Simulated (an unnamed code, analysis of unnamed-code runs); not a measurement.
**Charge state 0 of V_C (C site 1) in SiC (F-43m)**

One charge state (0) of a vacancy in SiC (F-43m), run in a cell of 250 host atoms with 1 C taken out.

Calculated with the unnamed code; plane-wave PAW DFT, LDA; relaxation and single points of a defect supercell.

### 1. The starting structure

The cell holds 249 atoms: 125 Si and 124 C. Cell: a = 15.305 Å, b = 15.305 Å, c = 15.305 Å, α = 60.0°, β = 60.0°, γ = 60.0°. It derives from SiC (space group F-43m). Nearest the centre at fractional (0.450, 0.450, 0.450): Si126 at 1.87 Å, Si134 at 1.87 Å, Si174 at 1.87 Å, Si125 at 1.87 Å, C135 at 3.06 Å, C175 at 3.06 Å, C127 at 3.06 Å, C78 at 3.06 Å.

The host's dielectric constants go in as inputs: 7.01 for the electrons alone, 10.34 with the ions, computed on the host (DFPT, PBEsol, on the LDA cell), and a cell off the functional's own equilibrium shifts the ionic part.

The cell's shortest repeat is 15.3 Å.

### 2. Geometry, LDA

Random displacements of about 0.05 Å break the site symmetry at the start, so that the relaxation can reach a distorted minimum if there is one. Forces are taken at the zone centre alone.

The input, q0.relax_smeared/input.yaml:

```yaml
crystal:
  lattice:
    - [0.0, 2.16448637, 2.16448637]
    - [2.16448637, 0.0, 2.16448637]
    - [2.16448637, 2.16448637, 0.0]
  atoms:
    - { symbol: Si, position: [0.0, 0.0, 0.0] }
    - { symbol: C, position: [0.25, 0.25, 0.25] }
  supercell: [5, 5, 5]
  defects: [{ vacancy: 125 }]
basis:
  ecutwfc: 420
  xc_grid: 2
hamiltonian:
  xc: lda
kpoints:
  mp_grid: { grid: [1, 1, 1] }
scf:
  occupations: { method: fermi_dirac, width: 0.01 }
  max_iter: 100
output:
  forces: true
  charged_corrections: { epsilon: 7.01, static_epsilon: 10.34 }
relax:
  f_tol: 0.01
  max_steps: 80
  random_displacement: { amplitude: 0.05, seed: 8 }
checkpoint:
  write: "../q0.relax_smeared.run"
  compress: false
  write_wavefunctions: true
  write_every: 100000
```

Launch:

```
> dft run input.yaml --threads 8 --pin off --max-ram 18841MiB --backend cpu --events-out ev --progress --plain --runs-dir out
```

Numbers of over 12 decimals in the logs are rounded to 6 here.

What it wrote:

```text
[... repeated set-up lines and file paths are left out, and long positions are rounded to six places ...]
Engine: dft, aarch64-unknown-linux-gnu
Pseudopotentials: kind: paw
Pseudopotential: Si, paw, valence charge 4, recommended cutoff 420 eV (normal), Si.paw
Pseudopotential: C, paw, valence charge 4, recommended cutoff 420 eV (normal), C.paw
Functional definition: SPW92
  exchange = slater_x
  correlation = pw_c
Crystal: 249 atoms, lattice volume = 2535.155 Å³
Basis set: ecut = 420 eV, 49757 PW (Γ), exchange–correlation on 216×216×216 points (8 copies of the dense FFT grid, shifted against one another)
Bands: 747, of which v1, the nominal top of the filled ones, is band 498 counted from 1 (497 counted from 0)
Symmetry: 1 space group operations
k-points: 1
Non-local potential: Si, projectors of the file, l = 0: 2, l = 1: 2, l = 2: 2
Non-local potential: C, projectors of the file, l = 0: 2, l = 1: 2, l = 2: 1
PAW form: soft (Blöchl's): semilocal exchange-correlation on the pseudo side does not see the compensation charge
PAW frozen core: Si, regenerated for the run's functional, and the local potential with it (the file was generated under x = pbe(κ = 0.804, μ = 0.219515), c = pbe(β = 0.066725))
PAW frozen core: C, regenerated for the run's functional, and the local potential with it (the file was generated under x = pbe(κ = 0.804, μ = 0.219515), c = pbe(β = 0.066725))
PAW one-centre angular grid: Si, 110 points (default); XC on 64 Gauss nodes
PAW one-centre angular grid: C, 110 points (default); XC on 64 Gauss nodes
Initial density: superposition of atomic densities (neutral atoms: chi_scale 0, normalization atom), corrected by the library's trained network
Initial wavefunctions: pseudopotential atomic-orbital guess
Functional: x = slater, c = lda
SCF iter   1: F=—  HF=-106265.688587 eV  |F-HF|=—  |Δ(HF+E_count)|=         —  Δρ=7.69e-3  dr2=4.46e0  ethr=1.77e-3  ⟨swp⟩=6.0  Hψ=3517  notcnv=0  defer=113
preconditioner: auto → Resta (q_TF=auto, 2.335 Å⁻¹)  ε∞=4.8  [insulator: Δε(μ)=0.061 eV  Ē_g=11.930 eV  σ=0.010 eV  W_gap=0.91  n_scr=536 (ndim 8)  ℏωp=23.3 eV  f_vac=0.000  D(μ)=17.23/eV (n_scr^D=58)  ε∞_Penn≈4.8]
SCF iter   2: F=—  HF=-106265.543308 eV  |F-HF|=—  |Δ(HF+E_count)|=   1.45e-1  Δρ=6.14e-3  dr2=3.64e0  ethr=4.47e-4  ⟨swp⟩=2.0  Hψ=957  notcnv=0  defer=231
SCF iter   3: F=—  HF=-106265.135469 eV  |F-HF|=—  |Δ(HF+E_count)|=   4.08e-1  Δρ=3.77e-3  dr2=1.08e0  ethr=3.66e-4  ⟨swp⟩=2.0  Hψ=529  notcnv=0  defer=233
SCF iter   4: F=—  HF=-106265.437711 eV  |F-HF|=—  |Δ(HF+E_count)|=   3.02e-1  Δρ=4.50e-3  dr2=3.88e0  ethr=1.08e-4  ⟨swp⟩=3.0  Hψ=937  notcnv=0  defer=229  recentre
SCF iter   5: F=—  HF=-106265.137273 eV  |F-HF|=—  |Δ(HF+E_count)|=   3.00e-1  Δρ=3.38e-3  dr2=1.66e0  ethr=1.08e-4  ⟨swp⟩=3.0  Hψ=602  notcnv=0  defer=229
SCF iter   6: F=—  HF=-106265.088526 eV  |F-HF|=—  |Δ(HF+E_count)|=   4.87e-2  Δρ=1.95e-3  dr2=7.55e-1  ethr=1.08e-4  ⟨swp⟩=2.0  Hψ=607  notcnv=0  defer=229
SCF iter   7: F=—  HF=-106265.065025 eV  |F-HF|=—  |Δ(HF+E_count)|=   2.35e-2  Δρ=1.21e-3  dr2=2.97e-1  ethr=7.58e-5  ⟨swp⟩=1.0  Hψ=518  notcnv=0  defer=229
SCF iter   8: F=—  HF=-106265.059312 eV  |F-HF|=—  |Δ(HF+E_count)|=   5.71e-3  Δρ=6.24e-4  dr2=5.89e-2  ethr=2.98e-5  ⟨swp⟩=1.0  Hψ=518  notcnv=0  defer=229
SCF iter   9: F=—  HF=-106265.058174 eV  |F-HF|=—  |Δ(HF+E_count)|=   1.14e-3  Δρ=1.50e-4  dr2=2.35e-3  ethr=5.91e-6  ⟨swp⟩=1.0  Hψ=860  notcnv=0  defer=229
SCF iter  10: F=—  HF=-106265.058700 eV  |F-HF|=—  |Δ(HF+E_count)|=   5.26e-4  Δρ=4.20e-4  dr2=2.81e-2  ethr=2.36e-7  ⟨swp⟩=2.0  Hψ=520  notcnv=0  defer=229
SCF iter  11: F=—  HF=-106265.058270 eV  |F-HF|=—  |Δ(HF+E_count)|=   4.30e-4  Δρ=7.99e-5  dr2=1.21e-3  ethr=2.36e-7  ⟨swp⟩=2.0  Hψ=521  notcnv=0  defer=229
SCF iter  12: F=—  HF=-106265.058254 eV  |F-HF|=—  |Δ(HF+E_count)|=   1.65e-5  Δρ=7.76e-5  dr2=1.19e-3  ethr=1.22e-7  ⟨swp⟩=1.0  Hψ=518  notcnv=0  defer=229
SCF iter  13: F=—  HF=-106265.058239 eV  |F-HF|=—  |Δ(HF+E_count)|=   1.44e-5  Δρ=6.58e-5  dr2=4.96e-4  ethr=1.19e-7  ⟨swp⟩=2.0  Hψ=519  notcnv=0  defer=229
SCF iter  14: F=—  HF=-106265.058234 eV  |F-HF|=—  |Δ(HF+E_count)|=   5.39e-6  Δρ=4.52e-5  dr2=2.84e-4  ethr=4.98e-8  ⟨swp⟩=1.0  Hψ=518  notcnv=0  defer=229
SCF iter  15: F=—  HF=-106265.058229 eV  |F-HF|=—  |Δ(HF+E_count)|=   4.86e-6  Δρ=1.09e-5  dr2=1.13e-5  ethr=2.85e-8  ⟨swp⟩=1.0  Hψ=518  notcnv=0  defer=229
SCF iter  16: F=-106265.058228 eV  HF=-106265.058229 eV  |F-HF|=1.15e-6  |Δ(HF+E_count)|=   2.76e-7  Δρ=3.16e-6  dr2=1.27e-6  ethr=2.51e-10  ⟨swp⟩=2.0  Hψ=1711  notcnv=0
SCF 1 converged in 16 iterations: F = -106265.058228 eV  dr2 = 1.27e-6
  greatest PAW one-centre occupation: 0.646 electrons in one spin orbital (limit 2), on the C atom at site 115 (counted from 0), in its partial waves of l = 0
relax step   1: F+E_penalty+E_count = -106265.05822768 eV  Δ(F+E_penalty+E_count) = +0.000e0 eV  max|allowed force component| = 2.032e0 eV/Å  Δτ_max = 0.0000 Å  (16 SCF iters, dr2 threshold 2.50e-6 eV, accepted)
[... the SCF cycles and remarks between the steps are left out from here to the last step ...]
relax step   2: F+E_penalty+E_count = -106270.78998511 eV  Δ(F+E_penalty+E_count) = -5.732e0 eV  max|allowed force component| = 1.190e0 eV/Å  Δτ_max = 0.0699 Å  (9 SCF iters, dr2 threshold 1.00e-4 eV, accepted)
relax step   3: F+E_penalty+E_count = -106273.04789810 eV  Δ(F+E_penalty+E_count) = -2.258e0 eV  max|allowed force component| = 6.040e-1 eV/Å  Δτ_max = 0.1476 Å  (10 SCF iters, dr2 threshold 8.85e-5 eV, accepted)
relax step   4: F+E_penalty+E_count = -106273.20440303 eV  Δ(F+E_penalty+E_count) = -1.565e-1 eV  max|allowed force component| = 3.967e-1 eV/Å  Δτ_max = 0.0593 Å  (6 SCF iters, dr2 threshold 9.40e-5 eV, accepted)
relax step   5: F+E_penalty+E_count = -106273.23559481 eV  Δ(F+E_penalty+E_count) = -3.119e-2 eV  max|allowed force component| = 4.958e-1 eV/Å  Δτ_max = 0.0934 Å  (5 SCF iters, dr2 threshold 4.06e-5 eV, accepted)
relax step   6: F+E_penalty+E_count = -106273.30533286 eV  Δ(F+E_penalty+E_count) = -6.974e-2 eV  max|allowed force component| = 2.276e-1 eV/Å  Δτ_max = 0.0416 Å  (4 SCF iters, dr2 threshold 1.00e-4 eV, accepted)
relax step   7: F+E_penalty+E_count = -106273.16865612 eV  Δ(F+E_penalty+E_count) = +1.367e-1 eV  max|allowed force component| = 9.471e-1 eV/Å  Δτ_max = 0.1602 Å  (5 SCF iters, dr2 threshold 1.09e-5 eV, rejected (line search))
relax step   8: F+E_penalty+E_count = -106273.32928633 eV  Δ(F+E_penalty+E_count) = -2.395e-2 eV  max|allowed force component| = 1.604e-1 eV/Å  Δτ_max = 0.0801 Å  (7 SCF iters, accepted)
relax step   9: F+E_penalty+E_count = -106273.33470035 eV  Δ(F+E_penalty+E_count) = -5.414e-3 eV  max|allowed force component| = 5.539e-2 eV/Å  Δτ_max = 0.0160 Å  (4 SCF iters, dr2 threshold 5.42e-6 eV, accepted)
relax step  10: F+E_penalty+E_count = -106273.33564683 eV  Δ(F+E_penalty+E_count) = -9.465e-4 eV  max|allowed force component| = 2.507e-2 eV/Å  Δτ_max = 0.0062 Å  (5 SCF iters, dr2 threshold 3.66e-7 eV, accepted)
SCF iter   1: F=—  HF=-106273.335749 eV  |F-HF|=—  |Δ(HF+E_count)|=         —  Δρ=1.10e-4  dr2=2.97e-4  ethr=4.26e-7  ⟨swp⟩=4.0  Hψ=1690  notcnv=0  defer=243
SCF iter   2: F=—  HF=-106273.335684 eV  |F-HF|=—  |Δ(HF+E_count)|=   6.56e-5  Δρ=5.29e-5  dr2=6.07e-5  ethr=2.98e-8  ⟨swp⟩=2.0  Hψ=909  notcnv=0  defer=243
SCF iter   3: F=—  HF=-106273.335881 eV  |F-HF|=—  |Δ(HF+E_count)|=   1.97e-4  Δρ=1.08e-5  dr2=2.36e-6  ethr=6.10e-9  ⟨swp⟩=2.0  Hψ=936  notcnv=0  defer=243
SCF iter   4: F=—  HF=-106273.335880 eV  |F-HF|=—  |Δ(HF+E_count)|=   5.33e-7  Δρ=2.58e-6  dr2=1.33e-7  ethr=2.37e-10  ⟨swp⟩=2.0  Hψ=988  notcnv=0  defer=243
SCF iter   5: F=-106273.335880 eV  HF=-106273.335880 eV  |F-HF|=2.52e-9  |Δ(HF+E_count)|=   1.71e-8  Δρ=4.57e-7  dr2=5.50e-9  ethr=1.00e-11  ⟨swp⟩=3.0  Hψ=1747  notcnv=0
SCF 11 converged in 5 iterations: F = -106273.335880 eV  dr2 = 5.50e-9
relax step  11: F+E_penalty+E_count = -106273.33588044 eV  Δ(F+E_penalty+E_count) = -2.336e-4 eV  max|allowed force component| = 5.510e-3 eV/Å  Δτ_max = 0.0028 Å  (5 SCF iters, accepted)
NSCF: frozen V_eff on 1 k-points
the band table was solved once a step of the walk had ended and its energy, with any forces and stress, was formed, with the checks that follow a solve (3270 applications of the Hamiltonian). They found nothing against the state; [...]
SCF converged after 5 iterations
Free energy (F): -106273.335880 eV
Harris-Foulkes:  -106273.335880 eV  (|F-HF|=2.52e-9)
Internal energy: -106273.335880 eV  (E = F + TS)
E sigma→0 (E₀):  -106273.335880 eV
Fermi energy:    10.931891 eV
--- Per-component energies (eV) ---
  E_band       = 3564.734353
  E_kinetic    = 17018.076370
  E_local      = -13205.033778  (includes V_loc(G=0)·N_el)
  E_nonlocal   = 6739.067188
  E_hartree    = 3997.639109
  E_xc         = -13080.844743
  E_vxc        = -13663.115257  (∫ρ·V_xc dr)
  E_paw        = -72170.893246  (= ΣΔE_a)
  E_vpaw       = -1319.539880  (= ΣTr[D̂ρ^β])
  E_aug_tail   = 0.001957  (compensation charges beyond the density's cutoff)
  E_ewald      = -35589.681309
  E_core_change = 18.332571  (= ΣΔE_core)
  E_smearing   = -0.000000  (= −TS)
  E_closure    = 0.000000  (closes the sum)
  Σ components = -106273.335880   (vs F -106273.335880, Δ=0.00e0)
--- Forces (eV/Å), atoms counted from 1 ---
  atom   1  Si    -0.00001995    -0.00000429     0.00011529
  atom   2  C     -0.00006058     0.00000108    -0.00048078
  [... 73 atoms left out ...]
  atom  76  C     -0.00017865    -0.00074910    -0.00116692
  [... 1 atom left out ...]
  atom  78  C     -0.00031343     0.00076562    -0.00074371
  [... 7 atoms left out ...]
  atom  86  C      0.00109213    -0.00022661     0.00256528
  [... 37 atoms left out ...]
  atom 124  C     -0.00197911     0.00011368    -0.00305940
  atom 125  Si     0.00248254    -0.00454236     0.00060210
  atom 126  Si    -0.00195289     0.00508056    -0.00027347
  atom 127  C      0.00110188     0.00056086    -0.00240397
  [... 6 atoms left out ...]
  atom 134  Si    -0.00058503    -0.00463574    -0.00009955
  [... 30 atoms left out ...]
  atom 165  C     -0.00143605    -0.00001562     0.00220485
  [... 8 atoms left out ...]
  atom 174  Si     0.00368225     0.00551015    -0.00165947
  [... 75 atoms left out ...]
  max |Σ_I F_I| component: 5.20e-6 eV/Å
--- Band table (eV) ---
  k-point 0: bands = ["-5.9879", "-5.2367", "-5.2216", "-5.2213", [... 739 left out ...] "17.7653", "17.7827", "17.7828", "17.7858"]
--- Relaxed structure (11 steps of the walk, 10 accepted, 0 SCFs on fresh bases) ---
  F+E_penalty+E_count = -106273.33588044 eV   max|allowed force component| = 5.510e-3 eV/Å
  atoms:
    - { symbol: Si, position: [1.7947110898723076e-5, -0.000272, 9.626413359840842e-5] }
    - { symbol: C, position: [0.049945, 0.049655, 0.050252] }
    [... 73 atoms left out ...]
    - { symbol: C, position: [0.245799, 0.448787, 0.452704] }
    [... 1 atom left out ...]
    - { symbol: C, position: [0.245779, 0.448803, 0.652414] }
    [... 7 atoms left out ...]
    - { symbol: C, position: [0.259784, 0.642229, 0.448847] }
    [... 37 atoms left out ...]
    - { symbol: C, position: [0.449132, 0.448840, 0.259491] }
    - { symbol: Si, position: [0.393975, 0.393651, 0.416827] }
    - { symbol: Si, position: [0.393941, 0.393694, 0.595232] }
    - { symbol: C, position: [0.449124, 0.448849, 0.642233] }
    [... 6 atoms left out ...]
    - { symbol: Si, position: [0.417131, 0.595225, 0.393687] }
    [... 30 atoms left out ...]
    - { symbol: C, position: [0.642523, 0.259496, 0.448834] }
    [... 8 atoms left out ...]
    - { symbol: Si, position: [0.595535, 0.416835, 0.393641] }
    [... 75 atoms left out ...]
```

The job ended after 6.6 min (8 threads of Arm Neoverse V1, shared host; peak memory 5.2 GiB; 51 min of CPU time).

Step by step:

```
step  energy less that of the first step (eV)  largest force component (eV/Å)
   1                                   0.0000                          2.0323
   2                                  -5.7318                          1.1898
   3                                  -7.9897                          0.6040
   4                                  -8.1462                          0.3967
   5                                  -8.1774                          0.4958
   6                                  -8.2471                          0.2276
   7                                  -8.1104                          0.9471
   8                                  -8.2711                          0.1604
   9                                  -8.2765                          0.0554
  10                                  -8.2774                          0.0251
  11                                  -8.2777                          0.0055
```

Relaxation step 7 was tried and not accepted.

The atoms that moved most (Å, from the sites as typed, ahead of the random displacement, the mean shift of all atoms taken out):

```
 atom      dx      dy      dz  length
Si134  -0.117   0.117   0.134   0.213
Si174   0.117  -0.117   0.134   0.213
Si126  -0.117  -0.117  -0.134   0.213
Si125   0.117   0.117  -0.134   0.213
  C86  -0.093   0.093   0.022   0.134
 C165   0.093  -0.093   0.022   0.134
 C124   0.093   0.093  -0.022   0.134
 C127  -0.093  -0.093  -0.022   0.134
```

The largest force component ends at 0.0055 eV/Å, within the tolerance of 0.01 eV/Å. The energy fell by 8.28 eV, counted from the randomly displaced start.

Neighbours of the ideal centre at the end:

```
 atom  distance (Å)
Si134         1.826
Si126         1.827
Si174         1.830
Si125         1.830
 C127         2.927
  C86         2.927
 C165         2.931
 C124         2.931
```

(Continued in part 2 of 2.)

[Logs are printed without paths, hosts, clocks, repeated set-up lines and the standing remarks that a program may print on its own settings, such as how far it seeks lower states.]

[Hosts, paths, dates, database ids (printed as entryN), source tags and the programs' standing remarks are cut or masked in the printed files.]

[A defect's name tells the site on which it was built; relaxed atoms can leave that site.]

[For some hosts the program warned that the k-mesh of the response run may be too coarse for force constants and the static dielectric constant; such warnings are not shown here.]
